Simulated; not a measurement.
# Angle-resolved view of the (100) face of wurtzite AlN (24-atom slab), part 2 of 3

Aim: the bands that angle-resolved photoemission would see on the (100) face of wurtzite AlN (24-atom slab), and the vacuum level.

DFT, PBEsol, plane-wave PAW, scalar-relativistic; PAW set soft_1.

So far: The starting structure; Relaxation.

## 2. Relaxation (continued)

The steps of the relaxation:

| step | energy less that of the first step (eV) | largest force component (eV/Å) |
| --- | --- | --- |
| 1 | 0.0000 | 1.9221 |
| 2 | -0.6807 | 1.0765 |
| 3 | -0.9308 | 0.8206 |
| 4 | -0.9678 | 0.0758 |
| 5 | -0.9690 | 0.0646 |
| 6 | -0.9695 | 0.0030 |

Forces are held to the 4 operations that the run works with; a distortion that breaks them can't arise in this run.

The atoms that moved most (Å):

| atom | dx | dy | dz | length |
| --- | --- | --- | --- | --- |
| Al1 | 0.000 | -0.121 | -0.255 | 0.283 |
| Al23 | 0.000 | -0.121 | 0.255 | 0.283 |
| Al21 | 0.000 | 0.039 | -0.081 | 0.090 |
| Al3 | 0.000 | 0.039 | 0.081 | 0.090 |
| N24 | 0.000 | 0.017 | 0.039 | 0.042 |
| N2 | 0.000 | 0.017 | -0.039 | 0.042 |
| Al20 | 0.000 | -0.005 | 0.035 | 0.036 |
| Al5 | 0.000 | -0.005 | -0.035 | 0.036 |

Final coordinates:

```xyz
24
Lattice="3.1130 0.0000 0.0000 0.0000 4.9810 0.0000 0.0000 0.0000 27.3783" Properties=species:S:1:pos:R:3
Al    3.1130    2.3693   20.6229
N     3.1130    0.6145   20.8395
Al    1.5565    0.0390   20.0611
N     1.5565    3.1165   19.9869
Al    1.5565    2.4853   18.1471
N     1.5565    0.5944   18.1819
Al    3.1130    0.0188   17.2978
N     3.1130    3.0903   17.2862
Al    3.1130    2.4905   15.4865
N     3.1130    0.5977   15.4865
Al    1.5565    0.0000   14.5878
N     1.5565    3.0882   14.5878
N     1.5565    0.5977   12.7905
Al    1.5565    2.4905   12.7905
Al    3.1130    0.0000   11.8919
N     3.1130    3.0882   11.8919
Al    3.1130    2.5093   10.0805
N     3.1130    0.5998   10.0922
N     1.5565    3.0849    9.1964
Al    1.5565   -0.0052    9.2313
Al    1.5565    2.5295    7.3172
N     1.5565    0.6260    7.3914
Al    3.1130   -0.1212    6.7554
N     3.1130    3.1050    6.5388
```

A gap read on the k-mesh alone can miss the band edges.

This step gave:

| Property | Result |
| --- | --- |
| free energy | -10867.0567 eV |
| Fermi energy | 3.414 eV |
| symmetry operations | 4 |
| gap on the k-mesh | 2.783 eV |
| ionisation potential, upper face | 5.717 eV |
| upper vacuum level less the lowest empty level (Kohn–Sham affinity) | 2.934 eV |
| ionisation potential, lower face | 5.717 eV |

The relaxation ends 40 meV an atom lower, with a largest force component of 0.0030 eV/Å on the free atoms.

## 3. Layer-resolved bands, DOS and potential

The main run: bands along the zone's path, each state's share in the top and middle regions, the DOS and the planar potential.

input.yaml reads:

```yaml
crystal:
  lattice:
    - [3.113, 0.0, 0.0]
    - [0.0, 4.981, 0.0]
    - [0.0, 0.0, 27.3783311039]
  atoms:
    - { symbol: Al, position: [1.0, 0.4756680539, 0.7532574144] }
    - { symbol: "N", position: [1.0, 0.1233711675, 0.7611673357] }
    - { symbol: Al, position: [0.5, 0.0078337267, 0.7327362727] }
    - { symbol: "N", position: [0.5, 0.6256749259, 0.7300279685] }
    - { symbol: Al, position: [0.5, 0.4989587179, 0.6628257242] }
    - { symbol: "N", position: [0.5, 0.1193286389, 0.6640992402] }
    - { symbol: Al, position: [1.0, 0.0037821173, 0.6318058524] }
    - { symbol: "N", position: [1.0, 0.6204265182, 0.6313813546] }
    - { symbol: Al, position: [1.0, 0.5, 0.565646492] }
    - { symbol: "N", position: [1.0, 0.12, 0.565646492] }
    - { symbol: Al, position: [0.5, 0.0, 0.532823246] }
    - { symbol: "N", position: [0.5, 0.62, 0.532823246] }
    - { symbol: "N", position: [0.5, 0.12, 0.467176754] }
    - { symbol: Al, position: [0.5, 0.5, 0.467176754] }
    - { symbol: Al, position: [1.0, 0.0, 0.434353508] }
    - { symbol: "N", position: [1.0, 0.62, 0.434353508] }
    - { symbol: Al, position: [1.0, 0.5037821173, 0.3681941476] }
    - { symbol: "N", position: [1.0, 0.1204265182, 0.3686186454] }
    - { symbol: "N", position: [0.5, 0.6193286389, 0.3359007598] }
    - { symbol: Al, position: [0.5, -0.0010412821, 0.3371742758] }
    - { symbol: Al, position: [0.5, 0.5078337267, 0.2672637273] }
    - { symbol: "N", position: [0.5, 0.1256749259, 0.2699720315] }
    - { symbol: Al, position: [1.0, -0.0243319461, 0.2467425856] }
    - { symbol: "N", position: [1.0, 0.6233711675, 0.2388326643] }
kpoints:
  mp_grid: { grid: [8, 6, 1] }
scf:
  occupations: { method: fermi_dirac, width: 0.02 }
  n_extra_bands: 18
hamiltonian:
  xc: pbesol
  pseudopotentials: { kind: paw, paw: { folder: soft_1 }, xc_functional: pbe }
output:
  forces: true
  write_potential: true
  volumetric_format: []
  dos:
    projected:
      site_lists:
        layer_1: [0, 1]
        layer_2: [2, 3]
        layer_3: [4, 5]
        middle: [10, 11, 12, 13]
        other_layers: [6, 7, 8, 9, 14, 15, 16, 17, 18, 19, 20, 21, 22, 23]
    de: 0.05
    e_range: [-30, 12]
    method: { smearing: { sigma: 0.12, scheme: gaussian } }
  eigenstates:
    kpoints:
      - [0.5, 0.0, 0.0]
      - [0.45833333, 0.0, 0.0]
      - [0.41666667, 0.0, 0.0]
      - [0.375, 0.0, 0.0]
      - [0.33333333, 0.0, 0.0]
      - [0.29166667, 0.0, 0.0]
      # [... 28 more points ...]
      - [0.5, 0.16666667, 0.0]
      - [0.5, 0.08333333, 0.0]
    e_range: [-8.0, 6.0]
    unfold:
      supercell_matrix: [[1, 0, 0], [0, 1, 0], [0, 0, 1]]
      layers:
        axis: 3
        edges: [0.092732, 0.303573, 0.437248, 0.562752, 0.698415, 0.907266]
```

Run with:

```
dft run input.yaml --threads 4 --pin off --max-ram 11264MiB --backend cpu --events-out ev --progress --plain --runs-dir out
```

Numbers of over 12 decimals in the logs are rounded to 6 here.

The log of the run:

```text
[...]
Crystal: 24 atoms, lattice volume = 424.524 Å³
Basis set: ecut = 420 eV, 8341 PW (Γ), exchange–correlation on 48×72×384 points (8 copies of the dense FFT grid, shifted against one another)
Bands: 66, of which v1, the nominal top of the filled ones, is band 48 counted from 1 (47 counted from 0)
Symmetry: 4 space group operations
[...]
k-points: 20 of 48 (time reversal used)
[...]
SCF iter   1: F=—  HF=-10897.283603 eV  |F-HF|=—  |Δ(HF+E_count)|=         —  Δρ=1.33e-1  dr2=9.53e1  ethr=3.10e-3  ⟨swp⟩=9.3  Hψ=7087  notcnv=0  defer=54
[...]
SCF iter  11: F=-10867.056812 eV  HF=-10867.056812 eV  |F-HF|=3.46e-9  |Δ(HF+E_count)|=   4.48e-9  Δρ=2.01e-6  dr2=2.16e-8  ethr=1.04e-10  ⟨swp⟩=32.1  Hψ=15934  notcnv=0
SCF 1 converged in 11 iterations: F = -10867.056812 eV  dr2 = 2.16e-8
[...]
NSCF: frozen V_eff on 36 k-points
[...]
SCF converged after 11 iterations
Free energy (F): -10867.056812 eV
[...]
Internal energy: -10867.056812 eV  (E = F + TS)
E sigma→0 (E₀):  -10867.056812 eV
Fermi energy:    3.417209 eV
[...]
--- Forces (eV/Å), atoms counted from 1 ---
  atom   1  Al     0.00000000    -0.00066394     0.00019563
  atom   2  N      0.00000000     0.00108944    -0.00234566
  atom   3  Al     0.00000000    -0.00050138    -0.00022079
  atom   4  N      0.00000000    -0.00034643    -0.00037207
  atom   5  Al     0.00000000     0.00055446     0.00182582
  atom   6  N     -0.00000000     0.00112896     0.00072407
  atom   7  Al     0.00000000    -0.00060324     0.00204358
  atom   8  N      0.00000000    -0.00233461    -0.00287860
  atom   9  Al    -0.00000000     0.09668109    -0.11313223
  atom  10  N      0.00000000    -0.12001983    -0.01546586
  atom  11  Al     0.00000000     0.15336426     0.06193656
  atom  12  N      0.00000000    -0.12835789     0.06511250
  atom  13  N      0.00000000    -0.12835789    -0.06511250
  atom  14  Al     0.00000000     0.15336426    -0.06193656
  atom  15  Al    -0.00000000     0.09668109     0.11313223
  atom  16  N      0.00000000    -0.12001983     0.01546586
  atom  17  Al     0.00000000    -0.00060324    -0.00204358
  atom  18  N      0.00000000    -0.00233461     0.00287860
  atom  19  N     -0.00000000     0.00112896    -0.00072407
  atom  20  Al     0.00000000     0.00055446    -0.00182582
  atom  21  Al     0.00000000    -0.00050138     0.00022079
  atom  22  N      0.00000000    -0.00034643     0.00037207
  atom  23  Al     0.00000000    -0.00066394    -0.00019563
  atom  24  N      0.00000000     0.00108944     0.00234566
  max |Σ_I F_I| component: 1.82e-5 eV/Å
--- Band table (eV; the first three rows and the last of 20) ---
  k-point 0: bands = [... 44 lower, 1.6924, 1.6990, 1.8629, 1.8835, 4.7804, 4.8756, 6.3956, 7.1920, ... 14 higher]
  k-point 1: bands = [... 44 lower, 1.6496, 1.6583, 1.8071, 1.8395, 5.0492, 5.0928, 6.7058, 6.8966, ... 14 higher]
  k-point 2: bands = [... 44 lower, 1.5595, 1.5690, 1.7979, 1.8246, 5.3577, 5.3665, 6.6047, 6.9014, ... 14 higher]
  k-point 19: bands = [... 44 lower, 0.8700, 0.8700, 1.9942, 1.9942, 5.9370, 5.9370, 7.0248, 7.0248, ... 14 higher]
```

Run time: 21 s. Hardware: 4 threads of AMD EPYC 9B45 (Zen 5), shared host; peak memory 1.5 GiB.

Reading the cycles: dr2 is the Hartree energy of the density residual (eV), the measure of convergence; HF is the Harris–Foulkes estimate of the energy, which meets the free energy F at convergence.

Numbers from this step:

* free energy: -10867.0568 eV
* Fermi energy: 3.417 eV
* zero of energy: valence-band maximum
* share of occupied states in no projected shell: 0.0078 of the occupied states in the window
* ionisation potential, upper face: 5.718 eV
* upper vacuum level less the lowest empty level (Kohn–Sham affinity): 2.935 eV
* ionisation potential, lower face: 5.718 eV

A(k,E), total over k along the path and E. Zero: valence-band maximum.

Values in eV⁻¹, 12 rows by 16 columns, each cell a mean:
```
 3.3  4.1  4.4  4.0  4.6  4.5  4.3  5.3  6.1  6.7  6.7  4.4  3.8  3.9  4.8  3.6
 5.4  3.5  2.7  3.4  4.4  5.1  5.1  4.5  4.0  3.2  2.6  4.7  6.2  5.7  4.6  5.5
 1.9  2.3  2.0  0.6  0.9  1.1  1.2  1.1  0.6  0.7  1.5  1.7  1.9  2.2  2.1  1.8
 0.2  0.2  0.5  1.6  1.7  1.6  1.7  1.7  1.6  1.3  0.5  0.3  0.3  0.4  0.4  0.2
 0.1  0.1  0.1  0.1  0.2  0.3  0.2  0.2  0.2  0.1  0.1  0.1  0.1  0.1  0.1  0.1
 0.2  0.2  0.2  0.3  0.3  0.4  0.3  0.3  0.3  0.3  0.3  0.3  0.3  0.3  0.2  0.2
 1.9  2.1  2.7  4.3  6.0  7.1  5.5  4.0  3.5  2.3  2.1  2.1  2.1  2.0  1.9  1.9
 5.3  6.3  6.5  7.6  8.4  8.2 10.0 11.2 11.7 11.6 10.8 10.3 10.3  9.5  7.7  5.6
 7.3  6.5  6.4  5.8  5.6  5.3  5.6  6.8  5.6  5.9  4.8  5.2  6.2  6.8  7.3  6.9
 7.1  6.9  7.0  6.3  3.8  3.2  3.3  2.8  4.8  5.0  4.5  3.3  2.4  2.5  4.0  7.1
 6.0  7.0  7.0  4.3  3.8  3.6  3.3  4.1  3.3  4.3  6.7  5.6  2.6  2.2  4.8  5.8
 3.8  2.7  1.9  3.0  3.3  3.4  3.5  2.5  2.5  2.2  2.4  4.8  7.6  7.9  5.4  4.1
```
Columns: k along the path (Å⁻¹) from 0 to 3.28 (not evenly spaced); rows upwards: E (eV) from -6.28 to 7.00.

A(k,E), top over k along the path and E. Zero: valence-band maximum.

Ten even steps from '0' (0.02 eV⁻¹) to '9' (2.35 eV⁻¹), each cell a mean:
```
4422343322344433333345664323321135554
2222111233333334456643211223455653322
4321111123344433222222222233444433344
0011111111111122111110000011222111000
3333210000000000000000001122111100133
1111245420000000233345554322233334311
0000000034433344322210000000000000000
0000000000011100000000000000000000000
0000000000000000000000000000000000000
0000000000000000000000000000000000000
0000000000000000000000000000000000000
3444444444456544333344444445555554443
1111122346888888766552111111111111111
2224555566443444554568997666666764222
4554333432233334346643346777777646864
5543224322344556765554333222223353245
3222443334422212332112322222222225523
4566444542111122113345421111110011254
6655555432222211133333475210000000356
1123443222222223421122235754321244321
3333211222222232111111111256555443333
1000000001111110000000000001344432211
```
Columns: k along the path (Å⁻¹) from 0 to 3.28 (not evenly spaced); rows upwards: E (eV) from -6.28 to 7.00.

A(k,E), middle over k along the path and E. Zero: valence-band maximum.

Values in eV⁻¹, 12 rows by 16 columns, each cell a mean:
```
0.38 0.82 0.72 0.73 0.86 0.73 0.62 0.85 1.13 1.32 1.61 0.88 0.60 0.60 0.68 0.36
1.33 0.77 0.57 0.68 0.73 0.92 1.02 0.98 0.86 0.71 0.43 1.16 1.52 1.41 1.16 1.37
0.10 0.21 0.20 0.09 0.29 0.35 0.32 0.24 0.10 0.04 0.03 0.06 0.13 0.22 0.22 0.09
0.02 0.02 0.02 0.03 0.05 0.06 0.04 0.03 0.03 0.02 0.02 0.02 0.03 0.03 0.03 0.02
0.02 0.02 0.02 0.02 0.03 0.03 0.03 0.02 0.02 0.02 0.02 0.02 0.02 0.02 0.02 0.02
0.03 0.03 0.03 0.04 0.05 0.06 0.05 0.04 0.04 0.04 0.03 0.03 0.03 0.03 0.03 0.03
0.10 0.13 0.34 0.72 0.96 1.26 0.84 0.36 0.25 0.17 0.13 0.12 0.11 0.11 0.10 0.09
1.33 1.49 1.50 1.85 2.28 2.23 2.78 3.36 3.42 3.07 2.71 2.44 2.38 2.21 1.69 1.42
1.82 1.70 1.58 1.46 1.29 1.13 1.13 1.31 1.21 1.34 1.18 1.36 1.57 1.70 1.93 1.72
1.53 1.51 1.73 1.34 0.82 0.71 0.76 0.58 0.97 1.07 1.07 0.76 0.62 0.65 1.00 1.60
1.56 1.71 1.53 0.99 0.85 0.82 0.73 0.88 0.68 0.89 1.35 1.22 0.54 0.41 1.13 1.44
0.85 0.64 0.48 0.76 0.86 0.86 0.88 0.66 0.65 0.63 0.71 1.22 1.87 1.99 1.26 0.90
```
Columns: k along the path (Å⁻¹) from 0 to 3.28 (not evenly spaced); rows upwards: E (eV) from -6.28 to 7.00.

Peaks of A(k,E) at the labelled points: for each region the eleven nearest the zero at most, each over 6 % of that point's highest, and the highest may be left out; weight and spread sum the levels within three half widths or 0.3 eV, so near peaks share levels. Peaks of the spectral function, the first 40 of 132 rows:

| point | weight on | E (eV) | A (1/eV) | weight near the peak | rms spread of levels (eV) |
| --- | --- | --- | --- | --- | --- |
| X | total | -4.44 | 10.95 | 5 | 0.096 |
| X | total | -4.06 | 10.32 | 8 | 0.172 |
| X | total | -3.84 | 16.08 | 7 | 0.114 |
| X | total | -3.14 | 6.691 | 3 | 0.106 |
| X | total | -2.64 | 6.137 | 2 | 0.059 |
| X | total | -2.14 | 13.11 | 7 | 0.137 |
| X | total | -1.84 | 14.91 | 6 | 0.097 |
| X | total | -1.3 | 7.595 | 3 | 0.125 |
| X | total | -1.04 | 4.511 | 3 | 0.125 |
| X | total | -0.18 | 6.607 | 2 | 0 |
| X | total | 4.12 | 6.513 | 2 | 0.004 |
| X | top | -4.08 | 2.703 | 1.518 | 0.142 |
| X | top | -3.86 | 2.681 | 1.434 | 0.12 |
| X | top | -3.3 | 0.945 | 0.509 | 0.121 |
| X | top | -3.06 | 1.161 | 0.509 | 0.121 |
| X | top | -2.6 | 0.648 | 0.137 | 0.052 |
| X | top | -2.16 | 2.805 | 1.15 | 0.093 |
| X | top | -1.84 | 1.621 | 0.694 | 0.105 |
| X | top | -1.3 | 0.945 | 0.367 | 0.124 |
| X | top | -1.04 | 0.604 | 0.367 | 0.124 |
| X | top | -0.18 | 2.913 | 0.905 | 0 |
| X | top | 4.12 | 2.655 | 0.83 | 0.004 |
| X | middle | -5.34 | 1.767 | 0.534 | 0.064 |
| X | middle | -4.42 | 3.733 | 1.518 | 0.078 |
| X | middle | -3.82 | 3.935 | 1.352 | 0.064 |
| X | middle | -3.3 | 1.583 | 0.581 | 0.091 |
| X | middle | -2.64 | 2.156 | 0.783 | 0.059 |
| X | middle | -2.14 | 2.447 | 1.559 | 0.146 |
| X | middle | -1.84 | 4.696 | 1.623 | 0.067 |
| X | middle | -1.3 | 1.506 | 0.649 | 0.134 |
| X | middle | -1.04 | 1.143 | 0.649 | 0.134 |
| X | middle | 5.3 | 3.508 | 1.156 | 0.058 |
| X | middle | 5.6 | 1.45 | 0.926 | 0.2 |
| Γ | total | -2.76 | 4.589 | 2 | 0.138 |
| Γ | total | -2.46 | 7.561 | 3 | 0.128 |
| Γ | total | -2.04 | 7.105 | 5 | 0.157 |
| Γ | total | -1.84 | 9.254 | 5 | 0.158 |
| Γ | total | -1.6 | 6.189 | 3 | 0.107 |
| Γ | total | -1.24 | 9.049 | 4 | 0.118 |
| Γ | total | -0.9 | 11.84 | 6 | 0.143 |

The DOS has structure finer than the step of the table below, so its rows give means over 1 eV, whole bins alone (the curve runs from -17.2 to 7.29 eV). Peaks (eV: height): total -12.9: 14.9, -2.5: 15.2, -1.2: 23.6, -0.1: 14.2; N 2p -5.1: 8.95, -1.2: 20.6, -0.1: 12.2; Al 3p 3.9: 4.66, 5.7: 5.50, 6.3: 5.27, 7.0: 4.25; N 2s -12.9: 10.4, -12.2: 6.00, 5.7: 2.04; Al 3s -13.9: 0.952, -5.1: 2.10, 3.9: 0.890, 5.6: 0.936.

DOS against E, zero at the valence-band maximum; means over each step; values in states/eV/cell:

| E (eV) | total | N 2p | Al 3p | N 2s | Al 3s |
| --- | --- | --- | --- | --- | --- |
| -16 | 0.0141 | 4.0e-5 | 9.7e-4 | 0.00682 | 0.00627 |
| -15 | 2.62 | 0.0258 | 0.660 | 1.29 | 0.638 |
| -14 | 7.30 | 0.0730 | 2.13 | 4.24 | 0.828 |
| -13 | 10.5 | 0.0607 | 2.77 | 7.08 | 0.535 |
| -12 | 3.59 | 0.0568 | 0.886 | 2.43 | 0.204 |
| -11 | 0 | 0 | 0 | 0 | 0 |
| -10 | 0 | 0 | 0 | 0 | 0 |
| -9 | 0 | 0 | 0 | 0 | 0 |
| -8 | 0 | 0 | 0 | 0 | 0 |
| -7 | 9.5e-4 | 5.5e-4 | 2.5e-4 | 0 | 1.5e-4 |
| -6 | 4.35 | 2.68 | 0.862 | 0.106 | 0.687 |
| -5 | 12.2 | 7.83 | 2.01 | 0.550 | 1.74 |
| -4 | 8.23 | 5.59 | 1.30 | 0.440 | 0.833 |
| -3 | 11.0 | 8.19 | 1.82 | 0.284 | 0.647 |
| -2 | 15.4 | 12.5 | 2.10 | 0.185 | 0.439 |
| -1 | 16.1 | 14.2 | 1.42 | 0.0778 | 0.182 |
| 0 | 4.65 | 4.04 | 0.404 | 0.0803 | 0.0303 |
| 1 | 0 | 0 | 0 | 0 | 0 |
| 2 | 1.1e-4 | 0 | 2.6e-5 | 2.8e-5 | 4.5e-5 |
| 3 | 1.13 | 0.189 | 0.492 | 0.139 | 0.255 |
| 4 | 2.92 | 0.363 | 1.85 | 0.187 | 0.401 |
| 5 | 5.47 | 0.719 | 2.76 | 0.776 | 0.368 |
| 6 | 10.8 | 1.48 | 4.87 | 1.60 | 0.684 |

This run's widths, added to any smearing of the DOS itself: Gaussian 0.3 eV, Lorentzian 0.05 eV plus 0.08 an eV of depth. Table of intensity by binding energy, zero at the valence-band maximum; values in % of the maximum within 13 eV:

| binding energy (eV) | 21.2 eV | 60 eV | 900 eV | 1486.7 eV | 5414.7 eV |
| --- | --- | --- | --- | --- | --- |
| -1 | 1.26 | 1.43 | 0.973 | 0.830 | 0.687 |
| 0 | 53.9 | 73.8 | 22.8 | 16.1 | 8.39 |
| 1 | 89.3 | 91.7 | 36.6 | 25.5 | 12.2 |
| 2 | 66.8 | 65.8 | 35.0 | 27.0 | 18.0 |
| 3 | 42.5 | 44.6 | 28.8 | 24.3 | 20.3 |
| 4 | 31.8 | 34.6 | 29.6 | 26.9 | 26.2 |
| 5 | 39.4 | 42.4 | 40.8 | 38.5 | 40.4 |
| 6 | 14.7 | 15.2 | 16.0 | 15.2 | 16.4 |
| 7 | 2.21 | 2.59 | 3.64 | 3.50 | 3.59 |
| 8 | 0.935 | 1.42 | 3.05 | 2.97 | 2.98 |
| 9 | 0.541 | 1.26 | 3.89 | 3.83 | 3.80 |
| 10 | 0.359 | 1.65 | 6.42 | 6.33 | 6.25 |
| 11 | 0.258 | 3.49 | 14.8 | 14.5 | 14.2 |
| 12 | - | 13.7 | 57.4 | 56.2 | 54.2 |
| 13 | - | 17.8 | 100 | 100 | 100 |
| 14 | - | 13.9 | 75.2 | 75.5 | 76.7 |
| 15 | - | 6.66 | 35.6 | 36.0 | 37.5 |
| 16 | - | 2.27 | 12.0 | 12.2 | 12.7 |
| 17 | - | 1.05 | 5.35 | 5.39 | 5.54 |

Maxima picked by a test of local sharpness, so broad peaks and shoulders can be missing; peaks within 0.45 eV of a curve's cut are left out. Valence peaks, by row:

| photon energy (eV) | binding energy (eV) | height (% of the maximum within 13 eV) | main shell | its share (%) |
| --- | --- | --- | --- | --- |
| 21.2 | 5.03 | 39.46 | N 2p | 98.38 |
| 21.2 | 1.23 | 100 | N 2p | 99.6 |
| 21.2 | 0.08036 | 59.65 | N 2p | 99.68 |
| 60 | 12.78 | 17.98 | N 2s | 87.41 |
| 60 | 4.93 | 42.51 | N 2p | 89.26 |
| 60 | 1.18 | 100 | N 2p | 97.47 |
| 60 | 0.08036 | 81.3 | N 2p | 97.11 |
| 900 | 13.08 | 100.6 | N 2s | 91.41 |
| 900 | 5.03 | 40.89 | Al 3s | 35.41 |
| 900 | 3.43 | 30.21 | N 2p | 41.52 |
| 900 | 2.53 | 34.37 | N 2p | 54.76 |
| 900 | 1.28 | 43.2 | N 2p | 75.59 |
| 900 | 0.08036 | 25.11 | N 2p | 71.2 |
| 1487 | 13.08 | 100.7 | N 2s | 91.21 |
| 1487 | 5.03 | 38.54 | Al 3s | 45.7 |
| 1487 | 3.48 | 26.49 | Al 3s | 34.11 |
| 1487 | 2.58 | 27.8 | N 2p | 42.12 |
| 1487 | 1.33 | 31.04 | N 2p | 65.45 |
| 1487 | 0.08036 | 17.71 | N 2p | 61.61 |
| 5415 | 13.13 | 101.1 | N 2s | 89.57 |
| 5415 | 5.08 | 40.52 | Al 3s | 67.38 |
| 5415 | 2.63 | 21.41 | Al 3s | 50.81 |
| 5415 | 0.08036 | 9.126 | N 2s | 43.07 |

The planar mean, electrostatic potential oscillates, so the rows of the table below give means over windows of 2.71 Å about each position, cut where the curve ends. Its maxima inside the range that stand out by 2 % of the span (Å: eV): 8.3: 1.07, 11.0: 0.711, 13.7: 0.665, 16.4: 0.711, 19.1: 1.07. Its minima: 7.0: -7.12, 9.7: -7.03, 12.4: -6.93, 15.0: -6.93, 17.7: -7.03, 20.4: -7.12.

From the valence-band maximum. Table of planar mean, electrostatic potential by z; means over each step:

| z (Å) | planar mean, electrostatic potential (eV) |
| --- | --- |
| 1.35 | 5.72 |
| 4.06 | 5.59 |
| 6.77 | -2.95 |
| 9.48 | -3.44 |
| 12.19 | -3.46 |
| 14.90 | -3.46 |
| 17.61 | -3.48 |
| 20.32 | -3.29 |
| 23.03 | 5.44 |
| 25.74 | 5.72 |

(Continued in part 3 of 3.)

[Logs are printed without paths, hosts, clocks, repeated set-up lines and the standing remarks that a program may print on its own settings, such as how far it seeks lower states.]

[Hosts, paths, dates, database ids (printed as entryN), source tags and the programs' standing remarks are cut or masked in the printed files.]

[Maps of the electrostatic potential energy from the program leave out the sawtooth potential of an applied field or a dipole correction, so their vacuum need not be flat; work functions include it.]
